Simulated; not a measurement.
**Polarisability and absorbance of two-dimensional SiI2 (model structure)**

A sheet has no bulk dielectric constant, so the results for SiI2 (model structure) are given per area. The cell was made here by substitution or stacking, whether or not such a phase is known.

Method: DFT, PBE, plane-wave PAW, default files, scalar-relativistic, independent-particle optical response without local fields.

### Step 1. The starting structure

The cell holds 3 atoms: 2 I and 1 Si. Its edges and angles: a = 4.046 Å, b = 4.046 Å, c = 30.452 Å, α = 90.0°, β = 90.0°, γ = 120.0°. All Ge replaced by Si in a single layer of GeI2. Vacuum lies along c. The height across the vacuum is the one that the program set for its solve, not the one typed.

### Step 2. Relaxation

Spectra hang on bond lengths, so the cell is first brought to its minimum.

This step: DFT, PBE, plane-wave PAW, default files, scalar-relativistic, relaxation.

The input, input.yaml:

```yaml
crystal:
  lattice:
    - [4.04594724, 0.0, 0.0]
    - [-2.02297362, 3.50389309, 0.0]
    - [0.0, 0.0, 19.395]
  atoms:
    - { symbol: I, position: [0.0, 0.0, 0.58574132] }
    - { symbol: I, position: [0.66666667, 0.33333333, 0.41425868] }
    - { symbol: Si, position: [0.33333333, 0.66666667, 0.5] }
  periodic: [true, true, false]
kpoints:
  mp_grid: { grid: [8, 8, 1] }
scf:
  occupations: { method: fermi_dirac, width: 0.05 }
hamiltonian:
  xc: pbe
  pseudopotentials: { kind: paw }
output:
  forces: true
  stress: true
relax:
  f_tol: 0.02
  max_steps: 50
  cell: {}
```

Started as:

```
$ dft run input.yaml --threads 4 --pin off --max-ram 8192MiB --backend cpu --events-out ev --progress --plain --runs-dir out
```

Numbers of over 12 decimals in the logs are rounded to 6 here.

What it wrote:

```text
Warning: crystal.periodic: the lattice vector that does not repeat stood 0.000° off the slab's normal, 19.395 Å along it as the deck builds it. The run solves the slab on a vector along the normal, 30.452 Å long, with every atom where it was (on the deck's vector they left 16.07 Å outside them, and the widest stretch free of ions among them is 1.66 Å). A fractional position that the run reports is one of the run's ce [...]
crystal.periodic: the lattice vector that does not repeat stood 0.000° off the slab's normal, 19.395 Å along it as the deck builds it. The run solves the slab on a vector along the normal, 30.452 Å long, with every atom where it was (on the deck's vector they left 16.07 Å outside them, and the widest stretch free of ions among them is 1.66 Å). A fractional position that the run reports is one of the run's cell, which [...]
Engine: dft, x86_64-unknown-linux-gnu
Pseudopotentials: kind: paw
Pseudopotential: I, paw, valence charge 17, recommended cutoff 420 eV (normal), I.paw
Pseudopotential: Si, paw, valence charge 4, recommended cutoff 420 eV (normal), Si.paw
Functional definition: PBE
  parameter kappa = 0.804
  parameter beta = 0.066725
  exchange = pbe_x(kappa = kappa, mu = beta*pi^2/3)
  correlation = pbe_c(beta = beta)
Crystal: 3 atoms, lattice volume = 431.702 Å³
Basis set: ecut = 420 eV, 8441 PW (Γ), exchange–correlation on 60×60×432 points (8 copies of the dense FFT grid, shifted against one another)
Bands: 23, of which v1, the nominal top of the filled ones, is band 19 counted from 1 (18 counted from 0)
Symmetry: 12 space group operations
Space group: P-3m1 (ITA 164), of the structure as read, at distance tolerance 7.6e-5 Å
k-points: 10 of 64
Non-local potential: I, projectors of the file, l = 0: 2, l = 1: 2, l = 2: 2, l = 3: 2
Non-local potential: Si, projectors of the file, l = 0: 2, l = 1: 2, l = 2: 2
PAW form: soft (Blöchl's): semilocal exchange-correlation on the pseudo side does not see the compensation charge
PAW one-centre angular grid: I, 590 points (default); XC on 64 Gauss nodes
PAW one-centre angular grid: Si, 110 points (default); XC on 64 Gauss nodes
Initial density: superposition of atomic densities (neutral atoms: chi_scale 0, normalization atom), corrected by the library's trained network
Initial wavefunctions: pseudopotential atomic-orbital guess
Functional: x = pbe(κ = 0.804, μ = 0.219515), c = pbe(β = 0.066725)
SCF iter   1: F=—  HF=-15661.726980 eV  |F-HF|=—  |Δ(HF+E_count)|=         —  Δρ=7.99e-4  dr2=3.04e-3  ethr=1.77e-3  ⟨swp⟩=15.4  Hψ=1808  notcnv=0
preconditioner: auto → Resta (q_TF=auto, 1.820 Å⁻¹)  ε∞=1.7  [insulator: Δε(μ)=1.602 eV  Ē_g=8.823 eV  σ=0.050 eV  W_gap=1.00  n_scr=34 (ndim 8)  ℏωp=7.6 eV  f_vac=0.756  D(μ)=0.00/eV (n_scr^D=0)  ε∞_Penn≈1.7  vacuum switching on, ρ_ref=5.6e-3 e/Å³]
SCF iter   2: F=—  HF=-15661.727517 eV  |F-HF|=—  |Δ(HF+E_count)|=   5.37e-4  Δρ=4.00e-4  dr2=8.71e-4  ethr=8.00e-6  ⟨swp⟩=3.9  Hψ=671  notcnv=0
SCF iter   3: F=—  HF=-15661.728377 eV  |F-HF|=—  |Δ(HF+E_count)|=   8.60e-4  Δρ=2.13e-4  dr2=8.40e-4  ethr=2.29e-6  ⟨swp⟩=3.8  Hψ=525  notcnv=0
SCF iter   4: F=—  HF=-15661.728269 eV  |F-HF|=—  |Δ(HF+E_count)|=   1.08e-4  Δρ=4.23e-5  dr2=8.20e-6  ethr=2.21e-6  ⟨swp⟩=2.4  Hψ=323  notcnv=0
SCF iter   5: F=—  HF=-15661.728328 eV  |F-HF|=—  |Δ(HF+E_count)|=   5.96e-5  Δρ=1.68e-5  dr2=1.80e-6  ethr=2.16e-8  ⟨swp⟩=3.9  Hψ=570  notcnv=0
SCF iter   6: F=—  HF=-15661.728334 eV  |F-HF|=—  |Δ(HF+E_count)|=   5.54e-6  Δρ=3.75e-6  dr2=2.57e-7  ethr=4.75e-9  ⟨swp⟩=3.6  Hψ=494  notcnv=0
SCF iter   7: F=-15661.728334 eV  HF=-15661.728334 eV  |F-HF|=4.04e-9  |Δ(HF+E_count)|=   2.31e-8  Δρ=1.36e-6  dr2=2.25e-8  ethr=2.63e-10  ⟨swp⟩=6.8  Hψ=999  notcnv=0
SCF 1 converged in 7 iterations: F = -15661.728334 eV  dr2 = 2.25e-8
  greatest PAW one-centre occupation: 0.999 electrons in one spin orbital (limit 2), on the I atom at site 1 (counted from 0), in its partial waves of l = 2
relax step   1: F+E_penalty+E_count = -15661.72833367 eV  Δ(F+E_penalty+E_count) = +0.000e0 eV  max|allowed force component| = 4.794e-1 eV/Å  Δτ_max = 0.0000 Å  P = +2.552 N/m  Ω = 431.702 Å³  fix = [c, alpha, beta]  reactions: c +0.000 N/m  (7 SCF iters, dr2 threshold 1.00e-7 eV, accepted)
Crystal: 3 atoms, lattice volume = 446.019 Å³
Basis set: ecut = 420 eV, 8609 PW (Γ), exchange–correlation on 60×60×432 points (8 copies of the dense FFT grid, shifted against one another)
Initial density: handed on by an earlier stage of this run
Initial wavefunctions: those handed on with the density
iter 1 solved again at ethr=1.93e-4 eV; its pass at ethr=3.10e-3 eV (dr2=7.33e-2 eV) is discarded
SCF iter   1: F=—  HF=-15661.819502 eV  |F-HF|=—  |Δ(HF+E_count)|=         —  Δρ=2.59e-3  dr2=7.40e-2  ethr=1.93e-4  ⟨swp⟩=2.0  Hψ=1738  notcnv=0
preconditioner: auto → Resta (q_TF=auto, 1.810 Å⁻¹)  ε∞=1.8  [insulator: Δε(μ)=1.941 eV  Ē_g=8.498 eV  σ=0.050 eV  W_gap=1.00  n_scr=34 (ndim 8)  ℏωp=7.5 eV  f_vac=0.749  D(μ)=0.00/eV (n_scr^D=0)  ε∞_Penn≈1.8  vacuum switching on, ρ_ref=5.2e-3 e/Å³]
SCF iter   2: F=—  HF=-15661.805719 eV  |F-HF|=—  |Δ(HF+E_count)|=   1.38e-2  Δρ=1.09e-3  dr2=1.41e-2  ethr=1.93e-4  ⟨swp⟩=3.8  Hψ=390  notcnv=0
SCF iter   3: F=—  HF=-15661.803198 eV  |F-HF|=—  |Δ(HF+E_count)|=   2.52e-3  Δρ=6.53e-4  dr2=1.04e-3  ethr=3.72e-5  ⟨swp⟩=2.3  Hψ=417  notcnv=0
SCF iter   4: F=—  HF=-15661.803213 eV  |F-HF|=—  |Δ(HF+E_count)|=   1.48e-5  Δρ=1.31e-4  dr2=4.29e-5  ethr=2.73e-6  ⟨swp⟩=2.9  Hψ=402  notcnv=0
SCF iter   5: F=—  HF=-15661.803274 eV  |F-HF|=—  |Δ(HF+E_count)|=   6.11e-5  Δρ=2.93e-5  dr2=4.87e-6  ethr=1.13e-7  ⟨swp⟩=2.4  Hψ=442  notcnv=0
SCF iter   6: F=-15661.803274 eV  HF=-15661.803273 eV  |F-HF|=2.03e-7  |Δ(HF+E_count)|=   5.05e-7  Δρ=6.00e-6  dr2=1.23e-7  ethr=7.89e-10  ⟨swp⟩=5.6  Hψ=1232  notcnv=0
SCF 2 converged in 6 iterations: F = -15661.803274 eV  dr2 = 1.23e-7
relax step   2: F+E_penalty+E_count = -15661.80327369 eV  Δ(F+E_penalty+E_count) = -7.494e-2 eV  max|allowed force component| = 1.886e-1 eV/Å  Δτ_max = 0.1196 Å  P = +0.540 N/m  Ω = 446.019 Å³  energy of the carried Pulay correction = -3.299e-4 eV  fix = [c, alpha, beta]  reactions: c +0.000 N/m  (6 SCF iters, dr2 threshold 3.00e-7 eV, accepted)
Crystal: 3 atoms, lattice volume = 456.987 Å³
Basis set: ecut = 420 eV, 8831 PW (Γ), exchange–correlation on 60×60×432 points (8 copies of the dense FFT grid, shifted against one another)
iter 1 solved again at ethr=4.95e-6 eV; its pass at ethr=3.10e-3 eV (dr2=1.88e-3 eV) is discarded
SCF iter   1: F=—  HF=-15661.825724 eV  |F-HF|=—  |Δ(HF+E_count)|=         —  Δρ=8.02e-4  dr2=1.89e-3  ethr=4.95e-6  ⟨swp⟩=3.8  Hψ=1867  notcnv=0
preconditioner: auto → Resta (q_TF=auto, 1.802 Å⁻¹)  ε∞=1.8  [insulator: Δε(μ)=1.739 eV  Ē_g=8.469 eV  σ=0.050 eV  W_gap=1.00  n_scr=46 (ndim 8)  ℏωp=7.4 eV  f_vac=0.754  D(μ)=0.00/eV (n_scr^D=0)  ε∞_Penn≈1.8  vacuum switching on, ρ_ref=5.2e-3 e/Å³]
SCF iter   2: F=—  HF=-15661.825384 eV  |F-HF|=—  |Δ(HF+E_count)|=   3.40e-4  Δρ=3.82e-4  dr2=4.00e-4  ethr=4.95e-6  ⟨swp⟩=2.2  Hψ=282  notcnv=0
SCF iter   3: F=—  HF=-15661.825347 eV  |F-HF|=—  |Δ(HF+E_count)|=   3.72e-5  Δρ=1.67e-4  dr2=9.08e-5  ethr=1.05e-6  ⟨swp⟩=2.4  Hψ=308  notcnv=0
SCF iter   4: F=—  HF=-15661.825393 eV  |F-HF|=—  |Δ(HF+E_count)|=   4.58e-5  Δρ=2.87e-5  dr2=2.47e-6  ethr=2.39e-7  ⟨swp⟩=3.0  Hψ=376  notcnv=0
SCF iter   5: F=-15661.825395 eV  HF=-15661.825395 eV  |F-HF|=1.66e-7  |Δ(HF+E_count)|=   1.78e-6  Δρ=5.71e-6  dr2=2.59e-7  ethr=7.89e-10  ⟨swp⟩=7.1  Hψ=1077  notcnv=0
SCF 3 converged in 5 iterations: F = -15661.825395 eV  dr2 = 2.59e-7
relax step   3: F+E_penalty+E_count = -15661.82539469 eV  Δ(F+E_penalty+E_count) = -2.212e-2 eV  max|allowed force component| = 4.555e-2 eV/Å  Δτ_max = 0.0547 Å  P = +0.318 N/m  Ω = 456.987 Å³  energy of the carried Pulay correction = -5.755e-4 eV  fix = [c, alpha, beta]  reactions: c +0.000 N/m  (5 SCF iters, dr2 threshold 3.00e-7 eV, accepted)
[...]
relax step   4: F+E_penalty+E_count = -15661.82969842 eV  Δ(F+E_penalty+E_count) = -4.304e-3 eV  max|allowed force component| = 1.004e-2 eV/Å  Δτ_max = 0.0290 Å  P = -0.054 N/m  Ω = 468.237 Å³  energy of the carried Pulay correction = -8.212e-4 eV  fix = [c, alpha, beta]  reactions: c -0.000 N/m  (5 SCF iters, dr2 threshold 1.42e-7 eV, accepted)
[...]
relax step   5: F+E_penalty+E_count = -15661.82977756 eV  Δ(F+E_penalty+E_count) = -7.913e-5 eV  max|allowed force component| = 8.149e-4 eV/Å  Δτ_max = 0.0011 Å  P = -0.003 N/m  Ω = 467.371 Å³  energy of the carried Pulay correction = -8.025e-4 eV  fix = [c, alpha, beta]  reactions: c -0.000 N/m  (5 SCF iters, dr2 threshold 4.10e-9 eV, accepted)
Initial wavefunctions: pseudopotential atomic-orbital guess (no wavefunctions were taken with the density)
iter 1 solved again at ethr=3.74e-6 eV; its pass at ethr=3.10e-3 eV (dr2=1.42e-3 eV) is discarded
SCF iter   1: F=—  HF=-15661.799478 eV  |F-HF|=—  |Δ(HF+E_count)|=         —  Δρ=4.60e-4  dr2=3.32e-5  ethr=3.74e-6  ⟨swp⟩=4.2  Hψ=2416  notcnv=0
preconditioner: auto → Resta (q_TF=auto, 1.796 Å⁻¹)  ε∞=1.7  [insulator: Δε(μ)=1.671 eV  Ē_g=8.450 eV  σ=0.050 eV  W_gap=1.00  n_scr=46 (ndim 8)  ℏωp=7.3 eV  f_vac=0.756  D(μ)=0.00/eV (n_scr^D=0)  ε∞_Penn≈1.7  vacuum switching on, ρ_ref=5.2e-3 e/Å³]
SCF iter   2: F=—  HF=-15661.819766 eV  |F-HF|=—  |Δ(HF+E_count)|=   2.03e-2  Δρ=2.31e-4  dr2=7.88e-6  ethr=8.73e-8  ⟨swp⟩=3.5  Hψ=437  notcnv=0
SCF iter   3: F=—  HF=-15661.828135 eV  |F-HF|=—  |Δ(HF+E_count)|=   8.37e-3  Δρ=9.30e-5  dr2=2.38e-6  ethr=2.07e-8  ⟨swp⟩=3.6  Hψ=411  notcnv=0
SCF iter   4: F=—  HF=-15661.830229 eV  |F-HF|=—  |Δ(HF+E_count)|=   2.09e-3  Δρ=2.77e-5  dr2=7.16e-7  ethr=6.27e-9  ⟨swp⟩=3.1  Hψ=379  notcnv=0
SCF iter   5: F=—  HF=-15661.830530 eV  |F-HF|=—  |Δ(HF+E_count)|=   3.02e-4  Δρ=2.23e-6  dr2=2.34e-8  ethr=1.88e-9  ⟨swp⟩=3.1  Hψ=353  notcnv=0
SCF iter   6: F=—  HF=-15661.830534 eV  |F-HF|=—  |Δ(HF+E_count)|=   3.79e-6  Δρ=5.84e-7  dr2=1.66e-9  ethr=6.16e-11  ⟨swp⟩=4.0  Hψ=514  notcnv=0
SCF iter   7: F=—  HF=-15661.830534 eV  |F-HF|=—  |Δ(HF+E_count)|=   1.95e-7  Δρ=1.53e-7  dr2=1.92e-10  ethr=4.37e-12  ⟨swp⟩=2.6  Hψ=449  notcnv=0
SCF iter   8: F=-15661.830534 eV  HF=-15661.830534 eV  |F-HF|=3.20e-9  |Δ(HF+E_count)|=   1.07e-8  Δρ=2.64e-8  dr2=4.25e-12  ethr=1.00e-12  ⟨swp⟩=7.5  Hψ=1402  notcnv=0
SCF 6 converged in 8 iterations: F = -15661.830534 eV  dr2 = 4.25e-12
relax step   6: F+E_penalty+E_count = -15661.83053419 eV  Δ(F+E_penalty+E_count) = -7.566e-4 eV  max|allowed force component| = 7.101e-4 eV/Å  Δτ_max = 0.0000 Å  P = -0.004 N/m  Ω = 467.371 Å³  fix = [c, alpha, beta]  reactions: c -0.000 N/m  stress off target by 3.63e-3 N/m on what of the cell is left free  SCF on the basis re-selected at this cell (its energy is not comparable with the rows above)  (8 SCF iters)
basis re-selected at this cell: Δ(F+E_penalty+E_count) = -7.566e-4 eV, ΔP = -0.001 N/m vs the last step (what re-selecting the basis moved, of the pressure what is left beyond the Pulay correction that the steps carried, after the strain that the cell walked since its last selection, with what the two solves' SCF thresholds leave and, on support functions, any second-order correction that the steps lacked; it is no m [...]
SCF converged after 8 iterations
Free energy (F): -15661.830534 eV
Harris-Foulkes:  -15661.830534 eV  (|F-HF|=3.20e-9)
Internal energy: -15661.830534 eV  (E = F + TS)
E sigma→0 (E₀):  -15661.830534 eV
Fermi energy:    -4.567081 eV
--- Per-component energies (eV) ---
  E_band       = -1188.700101
  E_kinetic    = 412.035273
  E_local      = -52421.658421  (includes V_loc(G=0)·N_el)
  E_nonlocal   = -155.308571
  E_hartree    = 26055.010170
  E_xc         = -309.427164
  E_vxc        = -301.096595  (∫ρ·V_xc dr)
  E_paw        = -10142.945837  (= ΣΔE_a)
  E_vpaw       = -832.691961  (= ΣTr[D̂ρ^β])
  E_aug_tail   = 0.000008  (compensation charges beyond the density's cutoff)
  E_ewald      = 20900.464010
  E_smearing   = -0.000000  (= −TS)
  E_closure    = 0.000000  (closes the sum)
  Σ components = -15661.830534   (vs F -15661.830534, Δ=0.00e0)
--- Forces (eV/Å), atoms counted from 1 ---
  atom   1  I      0.00000000    -0.00000000     0.00071015
  atom   2  I      0.00000000     0.00000000    -0.00071015
  atom   3  Si    -0.00000000     0.00000000     0.00000000
  max |Σ_I F_I| component: 9.25e-18 eV/Å
--- 2D stress c σ (N/m, compression-positive) ---
       -0.003628      -0.000000      -0.000000
       -0.000000      -0.003628      -0.000000
       -0.000000      -0.000000      -0.000000
  P = ½ c Tr σ = -0.0036 N/m
--- Relaxed structure (5 steps of the walk, 5 accepted, 1 SCFs on fresh bases) ---
  F+E_penalty+E_count = -15661.83053419 eV   max|allowed force component| = 7.101e-4 eV/Å   (the final SCF, on the basis selected at the relaxed cell)
  cell:  # Å, volume = 467.3714 Å³
    - [4.209778, 0, 0]
    - [-2.104889, 3.645774, 0]
    - [0, 0, 30.4518116056]
  atoms:
    - { symbol: I, position: [1.8372898841353598e-19, 3.6745797682707033e-19, 0.374206] }
    - { symbol: I, position: [0.666667, 0.333333, 0.262702] }
    - { symbol: Si, position: [0.333333, 0.666667, 0.318454] }
```

Wall time 6.1 s (4 threads of Intel Xeon 6975P-C (Granite Rapids), shared host); peak memory 0.83 GiB; 22 s of CPU time.

With the open boundary the program solves in a cell lengthened to 30.5 Å along the normal; volumes below are of that cell.

Step by step:

| step | energy less that of the first step (eV) | largest force component (eV/Å) | volume (Å³) |
| --- | --- | --- | --- |
| 1 | 0.0000 | 0.4794 | 431.70 |
| 2 | -0.0749 | 0.1886 | 446.02 |
| 3 | -0.0971 | 0.0455 | 456.99 |
| 4 | -0.1014 | 0.0100 | 468.24 |
| 5 | -0.1014 | 0.0008 | 467.37 |
| 6* | -0.1022 | 0.0007 | 467.37 |

Relaxation steps marked * repeat the geometry before them on a plane-wave basis chosen anew for their cell, so energy and pressure can jump there.

Forces are held to the 12 operations that the run works with; a distortion that breaks them can't arise in this run.

| cell as run | before | after | change |
| --- | --- | --- | --- |
| a (Å) | 4.046 | 4.210 | +4.0 % |
| b (Å) | 4.046 | 4.210 | +4.0 % |

The atoms that moved most (Å, along periodic axes as changes of fractional coordinates times the final cell, across vacuum about the mean position):

| atom | dx | dy | dz | length |
| --- | --- | --- | --- | --- |
| I1 | 0.000 | 0.000 | 0.035 | 0.035 |
| I2 | 0.000 | 0.000 | -0.035 | 0.035 |

Final coordinates:

```
I Si
1.0
     4.20978    0.00000    0.00000
    -2.10489    3.64577    0.00000
     0.00000    0.00000   30.45181
I Si
2 1
Direct
  0.00000 0.00000 0.37421
  0.66667 0.33333 0.26270
  0.33333 0.66667 0.31845
```

The relaxation ends with a largest force component of 7.1e-4 eV/Å.

(Part 1 of 2 ends here.)

[Logs are printed without paths, hosts, clocks, repeated set-up lines and the standing remarks that a program may print on its own settings, such as how far it seeks lower states.]

[Hosts, paths, dates, database ids (printed as entryN), source tags and the programs' standing remarks are cut or masked in the printed files.]
